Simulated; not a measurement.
Records of electronic-structure calculations.

## Tc of Re (P6_3/mmc) from its phonons

The structure is hexagonal, space group P6_3/mmc (No. 194). The conventional cell has a = 2.773 Å, b = 2.773 Å, c = 4.489 Å, α = 90.00°, β = 90.00°, γ = 120.00°. Re has 12 Re at 2.76 to 2.77 Å nearest.

| Property | Result |
| --- | --- |
| method | DFT PBE, scalar-relativistic, plane waves, PAW |
| program | unnamed code |
| settings of one run | cutoff 420 eV, 18×18×9 k-mesh, Methfessel-Paxton occupations, smearing width 0.2 eV, 24×24×12 scattering mesh, 6×6×3 q-mesh |
| cost | 8 runs, 31 min in all on 4 threads of Intel Xeon Platinum 8488C (Sapphire Rapids), shared host (the runs of this entry) |
| notes | No spin–orbit coupling, which matters for Re. By the run’s own test λ is not converged in the fine mesh: it moves by 2 % between the two finest, and by up to 19 % in the other runs. The run’s transport test calls it not converged in the mesh; ρ(300 K) moves by 6 % in the component that moves most. μ* is a typed number, phonons are harmonic, and spin fluctuations are left out; at μ* = 0.13 McMillan’s formula turns 1 % in λ into about 2.8 % in Tc. |
| meshes | q 6×6×3, k 18×18×9, scattering 24×24×12 |
| coupling constant λ | 0.719 |
| log mean phonon energy ħω_log | 14.4 meV |
| Allen–Dynes Tc at μ* = 0.1 | 6.42 K |
| Allen–Dynes Tc at μ* = 0.13 | 4.95 K |
| anisotropic Eliashberg Tc at μ* = 0.1 | 6.53 K |
| anisotropic Eliashberg Tc at μ* = 0.13 | 5.05 K |

In the last run (PBE, q 6×6×3, k 18×18×9, scattering 24×24×12), with λ = 0.72 and ħω_log = 14.4 meV, Tc at μ* = 0.13 is 4.8 K by McMillan's formula, 5.0 K by Allen and Dynes's and 5.0 K by the anisotropic Eliashberg equations. Raising μ* from 0.10 to 0.16 lowers the Allen–Dynes value from 6.4 to 3.7 K.

[Hosts, paths, dates, database ids (printed as entryN), source tags and the programs' standing remarks are cut or masked in the printed files.]
